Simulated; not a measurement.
# Charge state 0 of V_B in MgB2C2 (Pnnm), part 2 of 2

Wanted: the geometry of V_B at charge 0 in MgB2C2 (Pnnm), and the states that it brings. We take a cell of 80 host atoms with 1 B taken out.

Plane-wave PAW DFT, PBEsol; relaxation and single points of a defect supercell.

So far: The starting structure; Relaxing the atoms, PBEsol.

## (3) Single point on the relaxed structure

Level of this step: plane-wave PAW DFT, PBEsol; single point of a neutral defect supercell on the structure relaxed with PBEsol.

Defect states can disperse in a cell of this size, so the energy is taken again at a 2×2×2 shifted mesh, on the relaxed structure. This run also reports how far each state near the gap is spread, and the spin density at the nuclei.

The sampling is now a 2×2×2 shifted mesh.

File q0_M3.point/input.yaml:

```yaml
crystal:
  checkpoint: "../q0_M3.relax.run"
  host: checkpoint
basis:
  ecutwfc: 420
  xc_grid: 2
hamiltonian:
  xc: pbesol
kpoints:
  mp_grid: { grid: [2, 2, 2], shift: [0.5, 0.5, 0.5] }
magnetization:
  spin_polarized: true
  initial_magnetization: 3
  spin_locking: { lock_magnetization: hard }
scf:
  occupations: { method: fermi_dirac, width: 0.01 }
  max_iter: 60
output:
  forces: true
  eigenvalues: true
  charged_corrections:
    epsilon: [10.49, 6.47, 9.37]
    static_epsilon: [15.98, 10.31, 13.23]
    defect_position: [0.423087, 0.806538, 0.5]
  eigenstates: { localisation: true }
  populations: true
  efg: {}
  band_densities: [{ bands: [v1, v1] }, { bands: [c1, c1] }]
  write_density: true
  write_potential: true
  volumetric_format: npy
checkpoint:
  read: "../q0_M3.relax.run"
  write: "../q0_M3.point.run"
  compress: false
  write_wavefunctions: false
  write_every: 100000
```

On the command line:

```
dft run input.yaml --threads 4 --pin off --max-ram 6594MiB --backend cpu --events-out ev --progress --plain --runs-dir out
```

Numbers of over 12 decimals in the logs are rounded to 6 here.

What it wrote:

```text
[...]
crystal.checkpoint: the structure is that of <dir>, a `relax` run, at its step 16: its result, under pbesol at a charge of 0 e; 79 atoms read, 0 with a starting moment; crystal.structure_sha256 for this input is
[...]
Crystal: 79 atoms, lattice volume = 732.606 Å³
Basis set: ecut = 420 eV, 14317 PW (Γ), exchange–correlation on 120×120×150 points (8 copies of the dense FFT grid, shifted against one another)
Bands: 271, of which v1, the nominal top of the filled ones, is band 191 counted from 1 (190 counted from 0)
Symmetry: 1 space group operations
[...]
k-points: 4 of 8 (time reversal used)
[...]
Stability of the state it starts from, as read at its close in the collinear treatment: not read negative (Ritz values of 1 − χ₀K, real part plus size of imaginary part, from 1.1 to 1.4, by its mixing steps under no symmetry); [...]
Starting moments: Σ|m| = 3 μB on 79 of 79 sites; this step starts from the density that it was given
[...]
iter 1 solved again at ethr=4.39e-5 eV; its pass at ethr=3.10e-3 eV (dr2=1.67e-1 eV) is discarded
[...]
SCF iter   9: F=-43225.218526 eV  HF=-43225.218526 eV  |F-HF|=1.05e-9  |Δ(HF+E_count)|=   2.69e-8  Δρ=5.72e-7 (↑4.93e-7 ↓5.72e-7)  dr2=1.06e-8  dr2_m=2.17e-10  M=3.000 μB ∫|m|=3.109 μB  ethr=2.62e-11  ⟨swp⟩=7.0  Hψ=10176  notcnv=0
SCF 1 converged in 9 iterations: F = -43225.218526 eV  dr2 = 1.06e-8
[...]
SCF converged after 9 iterations
[...]
Magnetization: 3.0000 μB (192.0000 up, 189.0000 down)
Absolute magnetization: 3.1117 μB (∫|ρ↑−ρ↓|, with the PAW one-centre terms)
[...]
Per-site moments (μB) at R_I (Å): [(0.00270222, 0.938334), (0.00139958, 0.946716), (0.00228447, 0.945250), [... 76 left out ...]
Free energy (F): -43225.218526 eV
[...]
Internal energy: -43225.214128 eV  (E = F + TS)
E sigma→0 (E₀):  -43225.216327 eV
Entropy (-TS):   -0.004397 eV (-0.056 meV/atom)
Fermi energy:    7.889167 (↑ 8.854348, ↓ 7.425877) eV
[...]
--- Forces (eV/Å), atoms counted from 1 ---
  atom   1  Mg    -0.02638885    -0.00406605    -0.03609480
  atom   2  Mg     0.00900561    -0.03679772    -0.02967826
  [... 19 atoms left out ...]
  atom  22  Mg    -0.02829086    -0.08481991     0.02145311
  [... 4 atoms left out ...]
  atom  27  B      0.05591795     0.00631872     0.09677977
  atom  28  B      0.02294804     0.07639103     0.18852753
  [... 5 atoms left out ...]
  atom  34  C     -0.09080152     0.13273247    -0.06900587
  [... 7 atoms left out ...]
  atom  42  Mg    -0.02781064    -0.08493622    -0.02184381
  [... 1 atom left out ...]
  atom  44  Mg    -0.09572442     0.10074305    -0.00028301
  [... 2 atoms left out ...]
  atom  47  B      0.05614423     0.00633265    -0.09698745
  atom  48  B      0.02389823     0.07620698    -0.18786850
  [... 4 atoms left out ...]
  atom  53  C     -0.09136608     0.13240630     0.06812285
  [... 4 atoms left out ...]
  atom  58  C     -0.08369986    -0.09795434    -0.00000096
  [... 21 atoms left out ...]
  max |Σ_I F_I| component: 1.92e-5 eV/Å
--- PAW observables at the nuclei: V_zz in 10²¹ V/m², potentials from the cell's mean, atoms counted from 1 ---
  [... 42 lines on atoms farther from the defect left out ...]
  atom  22  Mg V_zz =    +0.808052   η = 0.8833   by run symmetry: allowed
            electrostatic potential = -1102.014175 V   contact ρ = 7762.686773 e/Å³   contact ρ_s (e/Å³): all electrons +0.020696, valence +0.022507
  [... 8 lines on atoms farther from the defect left out ...]
  atom  27  B  V_zz =    +2.904268   η = 0.1636   by run symmetry: allowed
[...]
atom  28  B  V_zz =    +3.038255   η = 0.2715   by run symmetry: allowed
[...]
atom  34  C  V_zz =    -2.276538   η = 0.7306   by run symmetry: allowed
[...]
atom  42  Mg V_zz =    +0.807666   η = 0.8834   by run symmetry: allowed
[...]
atom  44  Mg V_zz =    +1.841033   η = 0.5943   by run symmetry: allowed
[...]
atom  47  B  V_zz =    +2.904212   η = 0.1636   by run symmetry: allowed
[...]
atom  48  B  V_zz =    +3.038133   η = 0.2717   by run symmetry: allowed
[...]
atom  53  C  V_zz =    -2.277097   η = 0.7303   by run symmetry: allowed
[...]
atom  58  C  V_zz =    +1.993137   η = 0.9519   by run symmetry: allowed
[...]
--- Band table (eV; the first three rows and the last of 8) ---
[...]
[... further k-points left out ...]
--- Löwdin populations: 79 sites ---
  site symbol       q [e]    m [muB]
     0     Mg      8.3085     0.0011
     1     Mg      8.3043     0.0002
  [... 19 atoms left out ...]
    21     Mg      8.3447     0.0000
  [... 4 atoms left out ...]
    26      B      3.1668     0.0055
    27      B      3.0784    -0.0072
  [... 5 atoms left out ...]
    33      C      4.7985     0.5473
  [... 7 atoms left out ...]
    41     Mg      8.3447     0.0000
  [... 1 atom left out ...]
    43     Mg      8.4394    -0.0103
  [... 2 atoms left out ...]
    46      B      3.1668     0.0056
    47      B      3.0785    -0.0072
  [... 4 atoms left out ...]
    52      C      4.7984     0.5473
  [... 4 atoms left out ...]
    57      C      4.8535     0.4037
  [... 21 atoms left out ...]
  spilling = 0.005246 (of n_electrons = 381.000000)
--- Band densities, each state counted as filled ---
  window                                       electrons  max residual (eV)  cut levels
  bands: [v1, v1]                    1.000000 + 1.000000             3.7e-4           0
  bands: [c1, c1]                    1.000000 + 1.000000             3.7e-4           0
```

The job ended after 2.4 min (4 threads of Arm Neoverse V2, shared host; peak memory 4.1 GiB).

Under PBEsol at a 2×2×2 shifted mesh the largest force component on this structure is 0.29 eV/Å, so it isn't at rest in these settings.

From eigenstates.tsv, first k-point; energies on the run's zero. The participation number counts the atoms that a state is spread over, of 79; bands count from 0.

```tsv
spin	band	energy (eV)	occupation	participation	largest share on	share
down	183	7.060	1.00	46.1	C59	0.05
down	184	7.138	1.00	43.7	C34	0.06
down	185	7.159	1.00	42.9	C75	0.05
down	186	7.273	1.00	38.9	C54	0.04
down	187	7.313	1.00	40.1	C54	0.08
down	188	7.409	0.84	42.1	C58	0.07
down	189	7.718	0.00	52.4	C35	0.04
down	190	8.615	0.00	14.4	C58	0.20
down	191	8.882	0.00	11.4	C34	0.20
down	192	9.399	0.00	49.4	B65	0.05
down	193	9.582	0.00	50.0	B70	0.05
up	186	7.197	1.00	40.5	C54	0.07
up	187	7.228	1.00	42.8	C35	0.07
up	188	7.322	1.00	43.6	C35	0.06
up	189	7.487	1.00	39.0	C58	0.10
up	190	8.068	1.00	27.1	C58	0.13
up	191	8.197	1.00	13.2	C34	0.17
up	192	9.373	0.00	51.1	B50	0.04
up	193	9.528	0.00	48.2	B50	0.05
up	194	9.650	0.00	38.6	B6	0.07
up	195	9.714	0.00	55.3	B49	0.04
up	196	9.877	0.00	46.0	B64	0.06
```

Löwdin populations of the atoms near the centre, and their excess over far atoms of the same element, which can also hold differences between inequivalent host sites (the log counts sites from 0):

```tsv
atom	distance from the centre (Å)	electrons	excess
Mg44	1.21	8.439	0.133
C58	1.65	4.853	0.237
C34	1.81	4.799	0.182
C53	1.81	4.798	0.182
Mg22	2.30	8.345	0.038
Mg42	2.30	8.345	0.038
B27	2.68	3.167	0.021
B47	2.68	3.167	0.021
```

The largest moments in the atoms' spheres: C53 0.22, C34 0.22, C58 0.18, C14 0.04, C73 0.04, C40 0.04 μB.

Contact couplings A = (2/3) μ0 ge μB gN μN ρs / (2S h), for each element's most abundant magnetic isotope:

```tsv
atom	isotope	distance from the centre (Å)	contact spin density (e/Å³)	A (MHz)
C58	13C	1.65	0.427	23.7
C34	13C	1.81	0.408	22.7
C53	13C	1.81	0.408	22.7
C79	13C	4.22	0.196	10.9
C40	13C	4.22	0.196	10.9
C73	13C	4.26	0.177	9.8
C14	13C	4.26	0.177	9.8
C33	13C	4.07	0.108	6.0
C52	13C	4.07	0.108	6.0
C59	13C	3.17	0.0949	5.3
```

Spin density in the ab plane at fractional z = 0.500, through the centre, with atoms of Mg and B and C within 0.45 Å of it.

Values in e/Å³, 13 rows by 16 columns, each cell a mean:
```
0.00 0.00 0.00 0.01 0.14 0.32 0.11 0.02 0.00 0.00 0.01 0.01 0.04 0.02 0.00 0.00
0.00 0.00 0.00 0.00 0.03 0.06 0.03 0.00 0.00 0.00 0.00 0.00 0.00 0.00 0.00 0.00
0.00 0.00 0.00 0.00 0.00 0.00 0.00 0.00 0.00 0.00 0.00 0.00 0.00 0.00 0.00 0.00
0.00 0.00 0.00 0.00 0.00 0.01 0.00 0.01 0.01 0.01 0.00 0.00 0.00 0.00 0.00 0.00
0.00 0.00 0.01 0.00 0.00 0.00 0.00 0.00 0.01 0.00 0.00 0.00 0.00 0.00 0.00 0.00
0.00 0.01 0.02 0.01 0.01 0.00 0.00 0.00 0.00 0.00 0.00 0.01 0.02 0.02 0.01 0.00
0.00 0.00 0.01 0.01 0.02 0.00 0.00 0.00 0.00 0.00 0.00 0.01 0.03 0.03 0.01 0.00
0.00 0.00 0.00 0.00 0.00 0.00 0.00 0.00 0.00 0.00 0.00 0.00 0.00 0.01 0.01 0.00
0.00 0.00 0.00 0.00 0.00 0.00 0.00 0.00 0.00 0.00 0.00 0.00 0.00 0.00 0.00 0.00
0.00 0.00 0.00 0.00 0.00 0.00 0.00 0.01 0.01 0.00 0.00 0.00 0.00 0.00 0.00 0.00
0.00 0.00 0.01 0.02 0.01 0.00 0.00 0.00 0.00 0.01 0.01 0.00 0.00 0.00 0.00 0.00
0.00 0.00 0.03 0.10 0.06 0.00 0.00 0.00 0.00 0.01 0.03 0.01 0.00 0.00 0.00 0.00
0.00 0.00 0.01 0.10 0.18 0.11 0.04 0.01 0.00 0.02 0.06 0.04 0.02 0.01 0.00 0.00
```
Columns run along a (8.5 Å), rows up along b (8.5 Å). Atoms in or near the plane, at fractional coordinates: Mg at (0.98, 0.01), Mg at (0.35, 0.71), B at (0.93, 0.31), B at (0.07, 0.70), B at (0.57, 0.20), C at (0.22, 0.51), C at (0.72, 0.00), C at (0.28, 0.01), C at (0.80, 0.50).

Electrostatic potential energy in the ab plane at fractional z = 0.500, through the centre, with atoms of Mg and B and C within 0.45 Å of it. With pseudopotentials it is smooth inside the atoms' cores, unlike the true potential.

Ten even steps from '_' (-59 eV) to '@' (13 eV), each cell a mean:
```
__==##@@@@%%--..==%%@@@@@@@@@@%%==....##@@%%**::
****%%@@@@@@%%####@@@@@@@@@@@@@@%%****%%@@@@%%##
%%%%%%@@@@@@@@@@@@@@@@@@@@@@@@@@@@@@@@@@@@@@@@%%
@@@@@@@@@@@@%%%%@@@@@@@@@@@@@@@@@@@@@@@@@@@@@@@@
%%%%%%@@@@%%##**##%%@@@@@@@@@@@@@@@@@@@@@@@@@@@@
++==**%%@@%%**::..==%%@@@@@@@@@@@@@@@@@@@@@@@@%%
==....**%%%%**..____++%%@@@@@@@@@@@@@@@@@@@@@@%%
**....==%%@@%%==____==%%@@@@@@@@@@@@@@@@@@@@@@@@
%%**==++%%@@@@%%++==**%%@@@@@@@@@@@@@@@@@@@@@@@@
@@%%%%##**##%%@@%%%%%%%%@@@@@@@@@@%%##%%@@@@@@@@
@@@@@@##::..++%%@@@@@@@@@@@@@@@@@@**::--##@@@@@@
@@@@@@%%::__..**@@@@@@@@@@@@@@@@@@##..__--%%@@@@
@@@@@@@@**::::**@@@@@@@@@@@@@@@@@@%%==..::##@@@@
@@@@@@@@@@####%%@@@@@@@@@@@@@@@@@@@@%%****##%%@@
@@@@@@@@@@@@@@@@@@@@@@@@@@@@@@@@@@@@@@@@##****%%
%%@@@@@@@@@@@@@@@@@@@@@@@@@@@@@@@@@@@@@@**::..==
##@@@@@@@@@@@@@@@@@@@@@@%%%%@@@@@@@@@@@@##::__::
##@@@@@@@@@@@@@@@@@@@@%%**==**%%@@@@@@@@%%**----
%%@@@@@@@@@@@@@@@@@@@@%%==....**@@@@@@@@@@%%####
@@@@@@@@@@@@@@@@@@@@@@@@**..__==%%@@@@@@@@@@%%%%
%%@@@@@@@@@@@@@@@@@@@@@@%%**==**%%@@@@@@@@%%%%%%
##%%@@@@@@####%%@@@@@@@@@@%%%%####%%@@@@%%##++++
::##%%@@%%==..--%%@@@@@@@@@@@@**----##@@%%**::__
__==%%@@%%==____++@@@@@@@@@@@@**..__::%%%%##::__
```
Columns run along a (8.5 Å; values clipped at the 3rd and 97th percentile), rows up along b (8.5 Å). Atoms in or near the plane, at fractional coordinates: Mg at (0.98, 0.01), Mg at (0.35, 0.71), B at (0.93, 0.31), B at (0.07, 0.70), B at (0.57, 0.20), C at (0.22, 0.51), C at (0.72, 0.00), C at (0.28, 0.01), C at (0.80, 0.50).

Valence density in the ab plane at fractional z = 0.500, through the centre, with atoms of Mg and B and C within 0.45 Å of it. It is the smooth field of the valence electrons, not physical close to the nuclei.

Ten steps, logarithmic in the rise over the least value, from '0' (0 e/Å³) to '9' (25 e/Å³), each cell a mean:
```
851012343211001234432137
320011233210000123321102
100001111110000011221000
110000011100000000010001
221100122100000000000011
222110378510000000000011
222211279841000000000001
222221158851000000000001
123332114530000011110000
112343210000000012321100
012344321000000023443210
011244431000000013444211
001234432000000012344321
000112321000000001234321
100001111000000000123332
100000000001100000012222
210000000011111000001212
210000000011222100001122
210000000001222110000122
110000000001222210000011
100111110000123321000011
200123321000112333110144
720123432100012344311278
951123443210012344421279
```
Columns run along a (8.5 Å), rows up along b (8.5 Å). Atoms in or near the plane, at fractional coordinates: Mg at (0.98, 0.01), Mg at (0.35, 0.71), B at (0.93, 0.31), B at (0.07, 0.70), B at (0.57, 0.20), C at (0.22, 0.51), C at (0.72, 0.00), C at (0.28, 0.01), C at (0.80, 0.50).

From the caveats of place-levels on the PBEsol run of this state at a 2×2×2 shifted mesh, each cut to its opening words:

- charge 0 (3 μB): its sublattices stand up to 0.0342 Å off the host's, which by the two runs' forces adds about +0.02 eV to its energy against the host's, and moves the band [...]
- charge 0 (3 μB): its displacements don't fall off away from the defect: farther atoms stand 0.044 Å off the host's places
- charge 0 (3 μB): its moments are held at its close (magnetization.spin_locking), by a field of 0.455 eV a Bohr magneton, and its energy and levels are of the state that this [...]

## (4) Results

| Item | Value |
| --- | --- |
| charge | 0 |
| total moment | 3.00 μB, locked in the input |
| energy over the lowest state of this charge, uncorrected | 0.45 eV |
| energy gained in the first finished relaxation of this state as set up | 6.91 eV, from the randomly displaced start |
| largest displacement from the ideal sites | 1.71 Å |
| atoms nearest to the centre | Mg 1.21, C 1.65, C 1.81, C 1.81, Mg 2.30, Mg 2.30 Å |
| states at the filling edge | filled in part |

**Reading.** At charge 0 the cell relaxes by 6.91 eV from its start (a figure that depends in part on that start) in its first finished relaxation; after the last one (PBEsol) atoms stand up to 1.71 Å from the ideal sites. place-levels (PBEsol) holds charge 0 at 1 μB (lowest) and 3 μB (0.45 eV over the lowest), and puts (+1/0) at 0.11 eV and (0/−1) at 0.12 eV above the valence top, with a gap of 1.27 eV. Another run of this charge, with another spin or start, lies 0.45 eV lower under PBEsol at a 2×2×2 shifted mesh, so this is not the ground state. The energy fell by 6.905 eV from the randomly displaced start; against the sites as typed, Mg44 ends farthest off, by 1.71 Å, once the mean shift is taken out. Under PBEsol at a 2×2×2 shifted mesh, some levels at the filling edge are filled in part, under a smearing of 0.01 eV. Under PBEsol the spin or a carrier reads as spread out; as far as it is, those hyperfine couplings shrink as the cell grows and aren't those of a centre alone. Keep in mind: the images are only 8.5 Å apart; PBEsol makes the gap too small and tends to spread out bound carriers; force components of up to 0.29 eV/Å remain in a run at the final settings.

[Logs are printed without paths, hosts, clocks, repeated set-up lines and the standing remarks that a program may print on its own settings, such as how far it seeks lower states.]

[Hosts, paths, dates, database ids (printed as entryN), source tags and the programs' standing remarks are cut or masked in the printed files.]

[A defect's name tells the site on which it was built; relaxed atoms can leave that site.]

[For some hosts the program warned that the k-mesh of the response run may be too coarse for force constants and the static dielectric constant; such warnings are not shown here.]
